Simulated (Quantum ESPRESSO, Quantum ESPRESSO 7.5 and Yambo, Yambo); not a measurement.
## A GW chain in Yambo: CaF2 (Fluorite)

How does a plane-wave GW calculation on CaF2 (Fluorite) run from the first input to the gap?

Calculated with Quantum ESPRESSO 7.5 and Yambo 5.3.0; PBE and many-body steps on it, plane waves.

## Step 1: Starting point

Symmetry: Fm-3m, No. 225, cubic system. The conventional cell has a = 5.462 Å, b = 5.462 Å, c = 5.462 Å, α = 90.00°, β = 90.00°, γ = 90.00°. Nearest to Ca lie 8 F at 2.37 Å. Nearest to F lie 4 Ca at 2.37 Å. Farther neighbours and most contacts between anions are not listed.

Coordinates:

```cif
data_structure
_symmetry_space_group_name_H-M 'Fm-3m'
_symmetry_Int_Tables_number 225
_cell_length_a 5.4620
_cell_length_b 5.4620
_cell_length_c 5.4620
_cell_angle_alpha 90.000
_cell_angle_beta 90.000
_cell_angle_gamma 90.000
_cell_volume 162.95
loop_
_atom_site_label
_atom_site_type_symbol
_atom_site_symmetry_multiplicity
_atom_site_Wyckoff_symbol
_atom_site_fract_x
_atom_site_fract_y
_atom_site_fract_z
_atom_site_occupancy
Ca1 Ca 4 a 0.00000 0.00000 0.00000 1
F1 F 8 c 0.25000 0.75000 0.75000 1
```

The cell and positions come from the Crystallography Open Database and are kept as given unless a step says otherwise.

## Step 2: Ground state

This step: Quantum ESPRESSO 7.5; DFT, PBE, plane waves, norm-conserving pseudopotentials.

The ground-state density comes first.

File pw.in:

```
&control
  calculation = 'scf'
  prefix = 'x'
  outdir = 'o'
  pseudo_dir = 'pseudo'
/
&system
  ibrav = 0
  nat = 3
  ntyp = 2
  ecutwfc = 72.0
  nbnd = 17
  force_symmorphic = .true.
/
&electrons
  conv_thr = 1e-10
  electron_maxstep = 80
  mixing_beta = 0.5
/
ATOMIC_SPECIES
  Ca 40.078 Ca.upf
  F 18.998 F.upf
CELL_PARAMETERS angstrom
  0.0000000000 2.7310000000 2.7310000000
  2.7310000000 0.0000000000 2.7310000000
  2.7310000000 2.7310000000 -0.0000000000
ATOMIC_POSITIONS crystal
  Ca 0.0000000000 0.0000000000 0.0000000000
  F 0.2500000000 0.2500000000 0.2500000000
  F 0.7500000000 0.7500000000 0.7500000000
K_POINTS automatic
  6 6 6 0 0 0
```

Launch:

```sh
> OMP_NUM_THREADS=1 mpirun -n 4 pw.x -nk 4 -in pw.in > pw.out
```

The program printed:

```text
Program PWSCF v.7.5 starts

     This program is part of the open-source Quantum ESPRESSO suite
     for quantum simulation of materials; please cite
         "P. Giannozzi et al., J. Phys.:Condens. Matter 21 395502 (2009);
         "P. Giannozzi et al., J. Phys.:Condens. Matter 29 465901 (2017);
         "P. Giannozzi et al., J. Chem. Phys. 152 154105 (2020);
     in publications or presentations arising from this work. More details at
     Message from routine setup:
     using ibrav=0 with symmetry is DISCOURAGED, use correct ibrav instead

     G-vector sticks info

     bravais-lattice index     =            0
     lattice parameter (alat)  =       7.2985  a.u.
     unit-cell volume          =     274.9107 (a.u.)^3
     number of atoms/cell      =            3
     number of atomic types    =            2
     number of electrons       =        24.00
     number of Kohn-Sham states=           17
     kinetic-energy cutoff     =      72.0000  Ry
     charge density cutoff     =     288.0000  Ry
     scf convergence threshold =      1.0E-10
     mixing beta               =       0.5000
     number of iterations used =            8  plain     mixing
     Exchange-correlation= PBE
                           (   1   4   3   4   0   0   0)

     celldm(1)=   7.298533  celldm(2)=   0.000000  celldm(3)=   0.000000
     celldm(4)=   0.000000  celldm(5)=   0.000000  celldm(6)=   0.000000

     crystal axes: (cart. coord. in units of alat)
               a(1) = (   0.000000   0.707107   0.707107 )
               a(2) = (   0.707107   0.000000   0.707107 )
               a(3) = (   0.707107   0.707107  -0.000000 )

     reciprocal axes: (cart. coord. in units 2 pi/alat)
               b(1) = ( -0.707107  0.707107  0.707107 )
               b(2) = (  0.707107 -0.707107  0.707107 )
               b(3) = (  0.707107  0.707107 -0.707107 )
     Pseudo is Norm-conserving + core correction, Zval = 10.0
     Generated using ONCVPSP code by D. R. Hamann
     Using radial grid of 1766 points,  6 beta functions with:
     Pseudo is Norm-conserving + core correction, Zval =  7.0
     Generated using ONCVPSP code by D. R. Hamann
     Using radial grid of  832 points,  5 beta functions with:
     Ca               10.00    40.07800     Ca( 1.00)
     F                 7.00    18.99800     F ( 1.00)

     48 Sym. Ops., with inversion, found

   Cartesian axes

     site n.     atom                  positions (alat units)
         1        Ca     tau(   1) = (   0.0000000   0.0000000   0.0000000  )
         2        F      tau(   2) = (   0.3535534   0.3535534   0.3535534  )
         3        F      tau(   3) = (   1.0606602   1.0606602   1.0606602  )

     number of k points=    16
                       cart. coord. in units 2pi/alat
        k(    1) = (   0.0000000   0.0000000   0.0000000), wk =   0.0092593
        k(    2) = (   0.1178511   0.1178511  -0.1178511), wk =   0.0740741
        k(    3) = (   0.2357023   0.2357023  -0.2357023), wk =   0.0740741
        k(    4) = (  -0.3535534  -0.3535534   0.3535534), wk =   0.0370370
        k(    5) = (   0.2357023   0.0000000  -0.0000000), wk =   0.0555556
        k(    6) = (   0.3535534   0.1178511  -0.1178511), wk =   0.2222222
        k(    7) = (  -0.2357023  -0.4714045   0.4714045), wk =   0.2222222
        k(    8) = (  -0.1178511  -0.3535534   0.3535534), wk =   0.2222222
        k(    9) = (   0.0000000  -0.2357023   0.2357023), wk =   0.1111111
        k(   10) = (   0.4714045   0.0000000  -0.0000000), wk =   0.0555556
     [... 4 further rows ...]
        k(   15) = (  -0.1178511  -0.3535534   0.5892557), wk =   0.2222222
        k(   16) = (  -0.7071068   0.2357023   0.0000000), wk =   0.1111111

     Dense  grid:    22659 G-vectors     FFT dimensions: (  40,  40,  40)

     Initial potential from superposition of free atoms

     starting charge      23.9951, renormalised to      24.0000
     Starting wfcs are   13 randomized atomic wfcs +    4 random wfcs

     per-process dynamical memory:    21.8 Mb

     Self-consistent Calculation

     iteration #  1     ecut=    72.00 Ry     beta= 0.50

     total energy              =    -176.47095077 Ry
     estimated scf accuracy    <       0.32065457 Ry

     iteration #  2     ecut=    72.00 Ry     beta= 0.50

     total energy              =    -176.56034963 Ry
     estimated scf accuracy    <       0.04791954 Ry

     iteration #  3     ecut=    72.00 Ry     beta= 0.50

     total energy              =    -176.56917298 Ry
     estimated scf accuracy    <       0.00414210 Ry

     iteration #  4     ecut=    72.00 Ry     beta= 0.50

     total energy              =    -176.56948628 Ry
     estimated scf accuracy    <       0.00011609 Ry

     iteration #  5     ecut=    72.00 Ry     beta= 0.50

     total energy              =    -176.56950347 Ry
     estimated scf accuracy    <       0.00001034 Ry

     iteration #  6     ecut=    72.00 Ry     beta= 0.50

     total energy              =    -176.56950689 Ry
     estimated scf accuracy    <       0.00000808 Ry

     iteration #  7     ecut=    72.00 Ry     beta= 0.50

     total energy              =    -176.56950713 Ry
     estimated scf accuracy    <       0.00000085 Ry

     iteration #  8     ecut=    72.00 Ry     beta= 0.50

     total energy              =    -176.56950736 Ry
     estimated scf accuracy    <       0.00000002 Ry

     iteration #  9     ecut=    72.00 Ry     beta= 0.50

     total energy              =    -176.56950736 Ry
     estimated scf accuracy    <          4.7E-09 Ry

     iteration # 10     ecut=    72.00 Ry     beta= 0.50

     total energy              =    -176.56950736 Ry
     estimated scf accuracy    <          5.3E-10 Ry

     iteration # 11     ecut=    72.00 Ry     beta= 0.50

     End of self-consistent calculation

          k = 0.0000 0.0000 0.0000 (  2741 PWs)   bands (ev):

   -32.6355 -16.4595 -15.6891 -13.5664 -13.5664 -13.5664   1.3055   1.3055
     1.3055   3.1430   3.1430   3.1430  10.7279  12.5857  12.5857  14.6273
    14.6273

          k = 0.1179 0.1179-0.1179 (  2806 PWs)   bands (ev):

   -32.6273 -16.5253 -15.7617 -13.5768 -13.5768 -13.4458   1.4256   1.4256
     1.5192   2.8469   3.0209   3.0209  11.3978  12.6401  12.6401  14.3921
    14.5600

          k = 0.2357 0.2357-0.2357 (  2824 PWs)   bands (ev):

   -32.6108 -16.5952 -15.9723 -13.5974 -13.5974 -13.1934   1.7080   1.7080
     1.9335   2.3614   2.7472   2.7472  12.5975  12.7468  12.7468  14.2079
    14.4263

          k =-0.3536-0.3536 0.3536 (  2824 PWs)   bands (ev):

     [... further k-points ...]

     highest occupied, lowest unoccupied level (ev):     3.3957   10.7279

!    total energy              =    -176.56950736 Ry
     estimated scf accuracy    <          7.3E-12 Ry

     The total energy is the sum of the following terms:
     one-electron contribution =     -64.35240179 Ry
     hartree contribution      =      44.91337694 Ry
     xc contribution           =     -37.07850515 Ry
     ewald contribution        =    -120.05197736 Ry

     convergence has been achieved in  11 iterations

     XML data file, charge density, pseudopotentials, collected wavefunctions

=------------------------------------------------------------------------------=
   JOB DONE.
=------------------------------------------------------------------------------=
```

It took 5 s on 4 MPI ranks of Arm Neoverse V1, shared host; peak memory 0.23 GiB; 20 s of CPU time.

This step gave:

```
total energy               : -2402.3505 eV
gap                        : 7.332 eV
k of the valence top       : 0, -0.5, -0.5
k of the conduction bottom : 0, 0, 0
least direct gap           : 7.585 eV
```

The gap is indirect, with the least direct gap 0.25 eV higher.

## Step 3: Bands along the symmetry lines

Levels along a band path, at the cheap level, show where the edges lie and whether the meshes to come will hold them.

File pw.in:

```
&control
  calculation = 'bands'
  prefix = 'x'
  outdir = 'o'
  pseudo_dir = 'pseudo'
/
&system
  ibrav = 0
  nat = 3
  ntyp = 2
  ecutwfc = 72.0
  nbnd = 18
  force_symmorphic = .true.
/
&electrons
  conv_thr = 1e-9
  electron_maxstep = 80
  diago_full_acc = .true.
  diago_thr_init = 5e-6
/
ATOMIC_SPECIES
  Ca 40.078 Ca.upf
  F 18.998 F.upf
CELL_PARAMETERS angstrom
  0.0000000000 2.7310000000 2.7310000000
  2.7310000000 0.0000000000 2.7310000000
  2.7310000000 2.7310000000 -0.0000000000
ATOMIC_POSITIONS crystal
  Ca 0.0000000000 0.0000000000 0.0000000000
  F 0.2500000000 0.2500000000 0.2500000000
  F 0.7500000000 0.7500000000 0.7500000000
K_POINTS crystal
  50
  0.00000000 0.00000000 0.00000000 1
  0.06250000 0.00000000 0.06250000 1
  0.12500000 0.00000000 0.12500000 1
  0.18750000 0.00000000 0.18750000 1
  0.25000000 0.00000000 0.25000000 1
  0.31250000 0.00000000 0.31250000 1
  0.37500000 0.00000000 0.37500000 1
  0.43750000 0.00000000 0.43750000 1
  0.50000000 0.00000000 0.50000000 1
  0.51562500 0.03125000 0.51562500 1
  0.53125000 0.06250000 0.53125000 1
  0.54687500 0.09375000 0.54687500 1
  0.56250000 0.12500000 0.56250000 1
  0.57812500 0.15625000 0.57812500 1
  0.59375000 0.18750000 0.59375000 1
  0.60937500 0.21875000 0.60937500 1
  0.62500000 0.25000000 0.62500000 1
  0.37500000 0.37500000 0.75000000 1
  0.32812500 0.32812500 0.65625000 1
  0.28125000 0.28125000 0.56250000 1
  0.23437500 0.23437500 0.46875000 1
  0.18750000 0.18750000 0.37500000 1
  0.14062500 0.14062500 0.28125000 1
  0.09375000 0.09375000 0.18750000 1
  0.04687500 0.04687500 0.09375000 1
  0.00000000 0.00000000 0.00000000 1
  0.06250000 0.06250000 0.06250000 1
  0.12500000 0.12500000 0.12500000 1
  0.18750000 0.18750000 0.18750000 1
  0.25000000 0.25000000 0.25000000 1
  0.31250000 0.31250000 0.31250000 1
  0.37500000 0.37500000 0.37500000 1
  0.43750000 0.43750000 0.43750000 1
  0.50000000 0.50000000 0.50000000 1
  0.50000000 0.46875000 0.53125000 1
  0.50000000 0.43750000 0.56250000 1
  0.50000000 0.40625000 0.59375000 1
  0.50000000 0.37500000 0.62500000 1
  0.50000000 0.34375000 0.65625000 1
  0.50000000 0.31250000 0.68750000 1
  0.50000000 0.28125000 0.71875000 1
  0.50000000 0.25000000 0.75000000 1
  0.50000000 0.21875000 0.71875000 1
  0.50000000 0.18750000 0.68750000 1
  0.50000000 0.15625000 0.65625000 1
  0.50000000 0.12500000 0.62500000 1
  0.50000000 0.09375000 0.59375000 1
  0.50000000 0.06250000 0.56250000 1
  0.50000000 0.03125000 0.53125000 1
  0.50000000 0.00000000 0.50000000 1
```

The program printed:

```text
[banner, memory and clock lines left out]
Program PWSCF v.7.5 starts

     Atomic positions and unit cell read from directory:
     o/x.save/

     Message from routine setup:
     using ibrav=0 with symmetry is DISCOURAGED, use correct ibrav instead

     G-vector sticks info

     bravais-lattice index     =            0
     lattice parameter (alat)  =       7.2985  a.u.
     unit-cell volume          =     274.9107 (a.u.)^3
     number of atoms/cell      =            3
     number of atomic types    =            2
     number of electrons       =        24.00
     number of Kohn-Sham states=           18
     kinetic-energy cutoff     =      72.0000  Ry
     charge density cutoff     =     288.0000  Ry
     Exchange-correlation= PBE
                           (   1   4   3   4   0   0   0)

     celldm(1)=   7.298533  celldm(2)=   0.000000  celldm(3)=   0.000000
     celldm(4)=   0.000000  celldm(5)=   0.000000  celldm(6)=   0.000000

     crystal axes: (cart. coord. in units of alat)
               a(1) = (   0.000000   0.707107   0.707107 )
               a(2) = (   0.707107   0.000000   0.707107 )
               a(3) = (   0.707107   0.707107  -0.000000 )

     reciprocal axes: (cart. coord. in units 2 pi/alat)
               b(1) = ( -0.707107  0.707107  0.707107 )
               b(2) = (  0.707107 -0.707107  0.707107 )
               b(3) = (  0.707107  0.707107 -0.707107 )
     Pseudo is Norm-conserving + core correction, Zval = 10.0
     Generated using ONCVPSP code by D. R. Hamann
     Using radial grid of 1766 points,  6 beta functions with:
     Pseudo is Norm-conserving + core correction, Zval =  7.0
     Generated using ONCVPSP code by D. R. Hamann
     Using radial grid of  832 points,  5 beta functions with:
     Ca               10.00    40.07800     Ca( 1.00)
     F                 7.00    18.99800     F ( 1.00)

     48 Sym. Ops., with inversion, found

   Cartesian axes

     site n.     atom                  positions (alat units)
         1        Ca     tau(   1) = (   0.0000000   0.0000000   0.0000000  )
         2        F      tau(   2) = (   0.3535534   0.3535534   0.3535534  )
         3        F      tau(   3) = (   1.0606602   1.0606602   1.0606602  )

     number of k points=    50
                       cart. coord. in units 2pi/alat
        k(    1) = (   0.0000000   0.0000000   0.0000000), wk =   0.0400000
        k(    2) = (   0.0000000   0.0883883   0.0000000), wk =   0.0400000
        k(    3) = (   0.0000000   0.1767767   0.0000000), wk =   0.0400000
[...]
[... 38 further rows ...]
        k(   49) = (   0.0441942   0.7071068   0.0000000), wk =   0.0400000
        k(   50) = (   0.0000000   0.7071068   0.0000000), wk =   0.0400000

     Dense  grid:    22659 G-vectors     FFT dimensions: (  40,  40,  40)

     The potential is recalculated from file :
     o/x.save/charge-density

     Starting wfcs are   13 randomized atomic wfcs +    5 random wfcs

     Band Structure Calculation

     End of band structure calculation

          k = 0.0000 0.0000 0.0000 (  2741 PWs)   bands (ev):

   -32.6355 -16.4595 -15.6891 -13.5664 -13.5664 -13.5664   1.3055   1.3055
     1.3055   3.1429   3.1429   3.1429  10.7279  12.5857  12.5857  14.6273
    14.6273  14.6273

          k = 0.0000 0.0884 0.0000 (  2790 PWs)   bands (ev):

   -32.6338 -16.4750 -15.7012 -13.5704 -13.5704 -13.5390   1.3165   1.3165
[...]
14.6099  14.6099

          k = 0.0000 0.1768 0.0000 (  2806 PWs)   bands (ev):

[...]
14.5632  14.5632

          k =-0.0000 0.2652 0.0000 (  2834 PWs)   bands (ev):

[...]
k = 0.0000 0.4419-0.0000 (  2850 PWs)   bands (ev):

[...]
k =-0.0000 0.5303 0.0000 (  2830 PWs)   bands (ev):

[...]
k = 0.0000 0.6187-0.0000 (  2830 PWs)   bands (ev):

[...]
k = 0.4640 0.4640-0.0000 (  2846 PWs)   bands (ev):

[...]
k = 0.3315 0.3315-0.0000 (  2846 PWs)   bands (ev):

[...]
k = 0.3094 0.7071-0.0000 (  2834 PWs)   bands (ev):

[...]
k = 0.2210 0.7071-0.0000 (  2842 PWs)   bands (ev):

[...]
k = 0.1768 0.7071-0.0000 (  2842 PWs)   bands (ev):

[...]
k = 0.0442 0.7071 0.0000 (  2836 PWs)   bands (ev):

[...]
14.2745  16.7948

          k = 0.0000 0.7071 0.0000 (  2874 PWs)   bands (ev):

   -32.5917 -16.8005 -15.9923 -13.6693 -13.6693 -12.8914   0.7128   1.7583
     1.7583   3.0374   3.0374   3.3957  11.5404  12.9370  13.4933  14.2738
    14.2738  16.7353

     XML data file, pseudopotentials, collected wavefunctions
```

Wall time 5 s (4 MPI ranks); peak memory 0.21 GiB; 20 s of CPU time.

Numbers from this step:

```yaml
gap: 7.332 eV
k_of_the_valence_top: 0.5, 0, 0.5
k_of_the_conduction_bottom: 0, 0, 0
least_direct_gap: 7.585 eV
```

The gap is 7.332 eV, as in the run before at this level.

Electronic bands along the path, in eV, zero at the top of the highest filled band:

```
    point  band 9  band 10  band 11  band 12  band 13  band 14  band 15  band 16
        Γ   -2.09    -0.25    -0.25    -0.25     7.33     9.19     9.19    11.23
  halfway   -1.60    -1.13    -0.25    -0.25     8.63     9.51     9.61    10.51
        X   -1.64    -0.36    -0.36     0.00     8.14     9.54    10.10    10.88
  halfway   -1.60    -0.43    -0.38    -0.02     8.22     9.59    10.02    10.67
        U   -1.49    -0.64    -0.44    -0.10     8.40     9.73     9.83    10.36
jump to K   -1.49    -0.64    -0.44    -0.10     8.40     9.73     9.83    10.36
  halfway   -1.33    -1.17    -0.80    -0.22     8.82     9.29     9.58    10.57
        Γ   -2.09    -0.25    -0.25    -0.25     7.33     9.19     9.19    11.23
  halfway   -1.67    -0.81    -0.50    -0.50     8.63     9.30     9.30    10.85
        L   -1.28    -1.23    -0.83    -0.83     9.40     9.40     9.77    10.77
  halfway   -1.26    -0.96    -0.49    -0.42     8.75     9.58     9.88    10.33
        W   -1.03    -1.03    -0.27    -0.09     8.47     9.76     9.95     9.95
  halfway   -1.47    -0.56    -0.32    -0.04     8.29     9.64     9.95    10.48
        X   -1.64    -0.36    -0.36     0.00     8.14     9.54    10.10    10.88
```

[end of part 1 of 3]

[Paths, hosts, dates, memory and timing lines, banners, echoed tables and standing remarks are left out of the program output.]

[Logs are printed without paths, hosts, clocks, repeated set-up lines and the standing remarks that a program may print on its own settings, such as how far it seeks lower states.]

[Runs of the session that timed out or met a known fault of the program may be left out.]

[Hosts, paths, dates, database ids (printed as entryN), source tags and the programs' standing remarks are cut or masked in the printed files.]
